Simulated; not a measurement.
# Angle-resolved view of the (100) face of wurtzite AlN (16-atom slab), part 4 of 4

How far below the vacuum do the levels of the (100) face of wurtzite AlN (16-atom slab) lie, and where along the normal do they sit?

DFT, PBE, plane-wave PAW, default files, scalar-relativistic.

So far. Step 2 (The crystal that the slab is cut from): At this lattice the functional leaves a pressure of 3.7 GPa, which widens the bands against the functional's own equilibrium. Step 4 (Bands by layer): The largest force component on a free atom is 0.023 eV/Å, so the atoms are at rest for these settings too.

**5. Core levels by total-energy differences**

System of this step: AlN. The cell holds 32 atoms: 16 Al and 16 N. Cell: a = 6.226 Å, b = 4.981 Å, c = 21.986 Å, α = 90.0°, β = 90.0°, γ = 90.0°. It derives from AlN. How the cell was made: stoichiometric; both faces alike. Regions: L1, 4 atoms (2 N and 2 Al); L2, 4 atoms (2 N and 2 Al); L3, 4 atoms (2 Al and 2 N); mid, 8 atoms (4 Al and 4 N); rest, 12 atoms (6 Al and 6 N). Vacuum lies along c.

XPS shifts tell sites apart. Each chosen atom gets a core hole in a self-consistent pass of its own, in a cell repeated 2×1×1 to part the hole from its images.

The input, input.yaml:

```yaml
crystal:
  lattice:
    - [6.226, 0.0, 0.0]
    - [0.0, 4.981, 0.0]
    - [0.0, 0.0, 21.98645694]
  atoms:
    - { symbol: Al_h, position: [0.5, 0.4777071873, 0.6950714817] }
    - { symbol: Al, position: [1.0, 0.4777071873, 0.6950714817] }
    - { symbol: N_h, position: [0.5, 0.1245551816, 0.7042818478] }
    - { symbol: "N", position: [1.0, 0.1245551816, 0.7042818478] }
    - { symbol: Al_h, position: [0.25, 0.0101446583, 0.6680457073] }
    - { symbol: Al, position: [0.75, 0.0101446583, 0.6680457073] }
    - { symbol: N_h, position: [0.25, 0.6270851939, 0.6654998981] }
    - { symbol: "N", position: [0.75, 0.6270851939, 0.6654998981] }
    - { symbol: N_h, position: [0.25, 0.12, 0.581745385] }
    - { symbol: "N", position: [0.75, 0.12, 0.581745385] }
    - { symbol: Al_h, position: [0.25, 0.5, 0.581745385] }
    - { symbol: Al, position: [0.75, 0.5, 0.581745385] }
    - { symbol: Al, position: [0.5, 0.0, 0.540872693] }
    - { symbol: Al, position: [1.0, 0.0, 0.540872693] }
    - { symbol: N_h, position: [0.5, 0.62, 0.540872693] }
    - { symbol: "N", position: [1.0, 0.62, 0.540872693] }
    - { symbol: Al, position: [0.5, 0.5, 0.459127307] }
    - { symbol: Al, position: [1.0, 0.5, 0.459127307] }
    - { symbol: "N", position: [0.5, 0.12, 0.459127307] }
    - { symbol: "N", position: [1.0, 0.12, 0.459127307] }
    - { symbol: Al, position: [0.25, 0.0, 0.418254615] }
    - { symbol: Al, position: [0.75, 0.0, 0.418254615] }
    - { symbol: "N", position: [0.25, 0.62, 0.418254615] }
    - { symbol: "N", position: [0.75, 0.62, 0.418254615] }
    - { symbol: Al, position: [0.25, 0.5101446583, 0.3319542927] }
    - { symbol: Al, position: [0.75, 0.5101446583, 0.3319542927] }
    - { symbol: "N", position: [0.25, 0.1270851939, 0.3345001019] }
    - { symbol: "N", position: [0.75, 0.1270851939, 0.3345001019] }
    - { symbol: "N", position: [0.5, 0.6245551816, 0.2957181522] }
    - { symbol: "N", position: [1.0, 0.6245551816, 0.2957181522] }
    - { symbol: Al, position: [0.5, -0.0222928127, 0.3049285183] }
    - { symbol: Al, position: [1.0, -0.0222928127, 0.3049285183] }
kpoints:
  mp_grid: { grid: [4, 6, 1] }
scf:
  occupations: { method: fermi_dirac, width: 0.02 }
  n_extra_bands: 13
hamiltonian:
  xc: pbe
  pseudopotentials: { kind: paw }
output:
  forces: true
  write_potential: true
  volumetric_format: []
  core_levels:
    shells: { N_h: "1s", Al_h: "2p" }
    counted_from: conduction_bottom
    add_spin: false
```

Command:

```bash
dft run input.yaml --threads 4 --pin off --max-ram 14336MiB --backend cpu --events-out ev --progress --plain --runs-dir out
```

Numbers of over 12 decimals in the logs are rounded to 6 here.

The log of the run:

```text
[...]
Crystal: 32 atoms, lattice volume = 681.838 Å³
Basis set: ecut = 420 eV, 13381 PW (Γ), exchange–correlation on 90×72×300 points (8 copies of the dense FFT grid, shifted against one another)
Bands: 77, of which v1, the nominal top of the filled ones, is band 64 counted from 1 (63 counted from 0)
Symmetry: 1 space group operations
[...]
k-points: 14 of 24 (time reversal used)
[...]
SCF iter   1: F=—  HF=-14779.552862 eV  |F-HF|=—  |Δ(HF+E_count)|=         —  Δρ=1.33e-3  dr2=2.77e-2  ethr=1.77e-3  ⟨swp⟩=11.6  Hψ=6521  notcnv=0  defer=10
[...]
SCF iter   8: F=-14779.551487 eV  HF=-14779.551487 eV  |F-HF|=1.31e-9  |Δ(HF+E_count)|=   2.16e-7  Δρ=2.60e-6  dr2=4.43e-8  ethr=7.81e-11  ⟨swp⟩=26.6  Hψ=11165  notcnv=0
SCF 1 converged in 8 iterations: F = -14779.551487 eV  dr2 = 4.43e-8
[...]
── core hole 1/7: 2p of Al_h 0 ──
── 2p of Al_h 0: 74.077 eV over the cell without the hole, in 21 iterations ──
── core hole 2/7: 1s of N_h 2 ──
── 1s of N_h 2: 396.048 eV over the cell without the hole, in 16 iterations ──
── core hole 3/7: 2p of Al_h 4 ──
── 2p of Al_h 4: 74.036 eV over the cell without the hole, in 17 iterations ──
── core hole 4/7: 1s of N_h 6 ──
── 1s of N_h 6: 397.412 eV over the cell without the hole, in 14 iterations ──
── core hole 5/7: 1s of N_h 8 ──
── 1s of N_h 8: 397.328 eV over the cell without the hole, in 14 iterations ──
── core hole 6/7: 2p of Al_h 10 ──
── 2p of Al_h 10: 74.981 eV over the cell without the hole, in 14 iterations ──
── core hole 7/7: 1s of N_h 14 ──
── 1s of N_h 14: 397.657 eV over the cell without the hole, in 16 iterations ──
SCF converged after 8 iterations
Free energy (F): -14779.551487 eV
[...]
Internal energy: -14779.551487 eV  (E = F + TS)
E sigma→0 (E₀):  -14779.551487 eV
Fermi energy:    2.119726 eV
[...]
--- Forces (eV/Å), atoms counted from 1 ---
  atom   1  Al_h     0.00000115     0.00120477    -0.00926151
  atom   2  Al      -0.00000125     0.00119429    -0.00926191
  atom   3  N_h      0.00000015    -0.00236048     0.00945868
  atom   4  N        0.00000004    -0.00235745     0.00945084
  atom   5  Al_h    -0.00000578     0.00188209    -0.02314902
  atom   6  Al       0.00000571     0.00188050    -0.02314809
  atom   7  N_h     -0.00000639     0.00416242     0.01561094
  atom   8  N        0.00000661     0.00416214     0.01561139
  atom   9  N_h     -0.00000481    -0.14242762     0.11326243
  atom  10  N        0.00000469    -0.14242806     0.11326332
  atom  11  Al_h    -0.00000370    -0.02111658    -0.39659670
  atom  12  Al       0.00000374    -0.02111396    -0.39659595
  atom  13  Al      -0.00000139     0.27743168     0.37740554
  atom  14  Al       0.00000143     0.27742440     0.37740736
  atom  15  N_h     -0.00000066    -0.11872891     0.39465116
  atom  16  N        0.00000057    -0.11872829     0.39465393
  atom  17  Al      -0.00000087     0.27742512    -0.37740800
  atom  18  Al       0.00000090     0.27742836    -0.37740319
  atom  19  N       -0.00000034    -0.11872858    -0.39465154
  atom  20  N        0.00000039    -0.11872819    -0.39465213
  atom  21  Al       0.00000176    -0.02111485     0.39659925
  atom  22  Al      -0.00000178    -0.02111270     0.39659729
  atom  23  N       -0.00000439    -0.14242768    -0.11326380
  atom  24  N        0.00000428    -0.14242790    -0.11326488
  atom  25  Al      -0.00000957     0.00188508     0.02314615
  atom  26  Al       0.00000959     0.00188133     0.02314569
  atom  27  N       -0.00000634     0.00416267    -0.01561278
  atom  28  N        0.00000628     0.00416136    -0.01561310
  atom  29  N        0.00000051    -0.00235985    -0.00945935
  atom  30  N       -0.00000054    -0.00235479    -0.00944730
  atom  31  Al       0.00000321     0.00120314     0.00926052
  atom  32  Al      -0.00000318     0.00118574     0.00926230
  max |Σ_I F_I| component: 1.59e-4 eV/Å
--- Band table (eV; the first three rows and the last of 14) ---
  k-point 0: bands = [... 60 lower, 0.5743, 0.6049, 0.6116, 0.7215, 3.4002, 3.7159, 4.8794, 4.8905, ... 9 higher]
  k-point 1: bands = [... 60 lower, 0.5380, 0.6350, 0.6619, 0.6671, 3.6875, 3.8733, 4.6829, 4.7627, ... 9 higher]
  k-point 2: bands = [... 60 lower, 0.5218, 0.6335, 0.7386, 0.7512, 4.0233, 4.0792, 4.5479, 4.7252, ... 9 higher]
  k-point 13: bands = [... 60 lower, 0.7652, 0.7652, 0.7652, 0.7652, 4.5686, 4.5687, 4.5687, 4.5687, ... 9 higher]
--- Core levels from the conduction bottom, as differences alone (as output.core_levels.counted_from types it; a hole's nearest image at 5.0 Å) ---
  the holes have no spin, as output.core_levels.add_spin types it
  atom         alike  shell      binding/eV   shift/eV difference/eV images/eV   SCF
  Al_h 0           1     2p               –     +0.000        74.077         –    21
  N_h 2            1     1s               –     +0.000       396.048         –    16
  Al_h 4           1     2p               –     -0.040        74.036         –    17
  N_h 6            1     1s               –     +1.364       397.412         –    14
  N_h 8            1     1s               –     +1.280       397.328         –    14
  Al_h 10          1     2p               –     +0.904        74.981         –    14
  N_h 14           1     1s               –     +1.609       397.657         –    16
  the dataset of Al_h with a 2p hole: scattering error 0.001 eV (0.004 eV in the local channel); free atom: scalar-relativistic, large and small components
  the two lines of Al_h's 2p: 2p1/2 +0.276 eV and 2p3/2 -0.138 eV off its levels, 1 : 2 in strength
  the dataset of N_h with a 1s hole: scattering error 0.002 eV (0.002 eV in the local channel); free atom: scalar-relativistic, large and small components
```

Run time: 8.2 min. Hardware: 4 threads of Intel Xeon at 2.50GHz (Skylake/Cascade Lake), shared host; peak memory 1.7 GiB.

Numbers from this step:

```
free energy         : -14779.5515 eV
symmetry operations : 1
```

Levels are total-energy differences with one electron taken from the core. The electron stays in the lowest empty state, so these are excitation energies, not binding energies. The hole's nearest image is 5.0 Å away, and the holes carry no spin, so absolute levels are rough.

```
atom   region  shell  level (eV)  shift (eV)   j lines (eV)  doubts
 Al1  layer 1     2p       74.08       -0.90  74.35 / 73.94       -
  N3  layer 1     1s      396.05       -1.61              -       -
 Al5  layer 2     2p       74.04       -0.94  74.31 / 73.90       -
  N7  layer 2     1s      397.41       -0.24              -       -
  N9  layer 3     1s      397.33       -0.33              -       -
Al11  layer 3     2p       74.98       +0.00  75.26 / 74.84       -
 N15   middle     1s      397.66       +0.00              -       -
```

Levels of p, d and f shells are means over their two j lines, weighted by degeneracy; the splitting comes from the atom's own solve. Shifts count from the last listed atom of each element. With the electron kept in the cell, its attraction to the hole differs by site and enters these shifts.

The intensity has structure finer than the step of the table below, so its rows give means over 0.2 eV, whole bins alone (the curve runs from 72.4 to 76.8 eV). Peaks (eV: height): 73.91: 100, 74.33: 50.5, 74.84: 50.7.

The Al 2p lines of the listed atoms alone (other atoms of the cell aren't counted), as Gaussians 0.3 eV wide, no depth weighting. Intensity against Al 2p level; means over each step:

```
Al 2p level (eV)  intensity (%)
            73.2         1.4e-4
            73.4         0.0993
            73.6           7.31
            73.8           64.3
            74.0           79.7
            74.2           42.1
            74.4           41.1
            74.6           18.1
            74.8           44.0
            75.0           28.9
            75.2           22.8
            75.4           13.7
            75.6           1.14
            75.8         0.0105
            76.0              0
```

The N 1s lines of the listed atoms alone (other atoms of the cell aren't counted), as Gaussians 0.8 eV wide, no depth weighting. Table of intensity by N 1s level; read off at these points:

```
N 1s level (eV)  intensity (%)
         394.60        0.00412
         394.80         0.0424
         395.00          0.311
         395.20           1.60
         395.40           5.86
         395.60           15.2
         395.80           27.7
         396.00           35.8
         396.05           36.2
         396.20           33.0
         396.40           22.5
         396.60           15.7
         396.80           22.6
         397.00           46.3
         397.20           78.2
         397.40           98.7
         397.46          100.0
         397.60           93.0
         397.80           65.8
         398.00           35.0
         398.20           13.9
         398.40           4.09
         398.60          0.882
         398.80          0.138
         399.00         0.0155
```

**6. Results**

```json
{"ionisation potential": "5.59 eV", "electron affinity (Kohn–Sham)": "2.98 eV", "states held at the top": "-0.18 eV at X (46 % on each face); -2.10 eV at X (47 % on each face)", "Al core shifts among the listed atoms, from the last listed one": "-0.94 to +0.00 eV", "N core shifts among the listed atoms, from the last listed one": "-1.61 to +0.00 eV"}
```

**Reading.** The valence top of the (100) face of wurtzite AlN (16-atom slab) lies 5.59 eV below the vacuum and the lowest empty level 2.98 eV. The gap on the path is indirect, from a point between X and Γ to Γ. 2 levels of weight over 0.3 between −3.0 and 3.0 eV at the labelled points keep to the outer layers (over 36 % in the top region, under 6 % in the middle), as surface states do (in so thin a slab a quantum-well level with a node in the middle can look the same); of these the nearest to the zero is at -0.18 eV (X). Core shifts: Al -0.94 to +0.00 eV; N -1.61 to +0.00 eV. Among the sites run, the most bound Al 2p level is that of Al11 (layer 3), bonded to 4 N; the least bound, 0.94 eV shallower, that of Al5 (layer 2), bonded to 4 N. Among the sites run, the most bound N 1s level is that of N15 (middle), bonded to 4 Al; the least bound, 1.61 eV shallower, that of N3 (layer 1), bonded to 3 Al. Electronegativity alone would give the other order, so something outweighs it here, such as the screening of the hole. These are excitation energies with the electron kept in the cell, so its attraction to the hole, which differs by site, enters the order. At 21.2 eV the valence spectrum has its highest listed peaks within 10.8 eV at 0.1 eV (N 2p), 1.1 eV (N 2p) and 4.8 eV (N 2p). At 1486.7 eV the valence spectrum has its highest listed peaks within 13 eV at 4.8 eV (mixed, Al 3s leading) and 12.8 eV (N 2s). The shell named is the one with most of the intensity, cross sections included, not always the one with most states there. In the main run, from 1486.7 eV towards hard X-rays the Al 3s share grows by 10 points, as its cross section falls more slowly with photon energy than those of the shells it gains on. The slab's own atoms span 9.0 Å, so bulk bands appear as a few quantum-well levels, and states of the two faces can mix. The affinity uses the Kohn–Sham gap, which is too small, so the true affinity is lower and the true ionisation potential usually higher.

[Logs are printed without paths, hosts, clocks, repeated set-up lines and the standing remarks that a program may print on its own settings, such as how far it seeks lower states.]

[Hosts, paths, dates, database ids (printed as entryN), source tags and the programs' standing remarks are cut or masked in the printed files.]

[Maps of the electrostatic potential energy from the program leave out the sawtooth potential of an applied field or a dipole correction, so their vacuum need not be flat; work functions include it.]
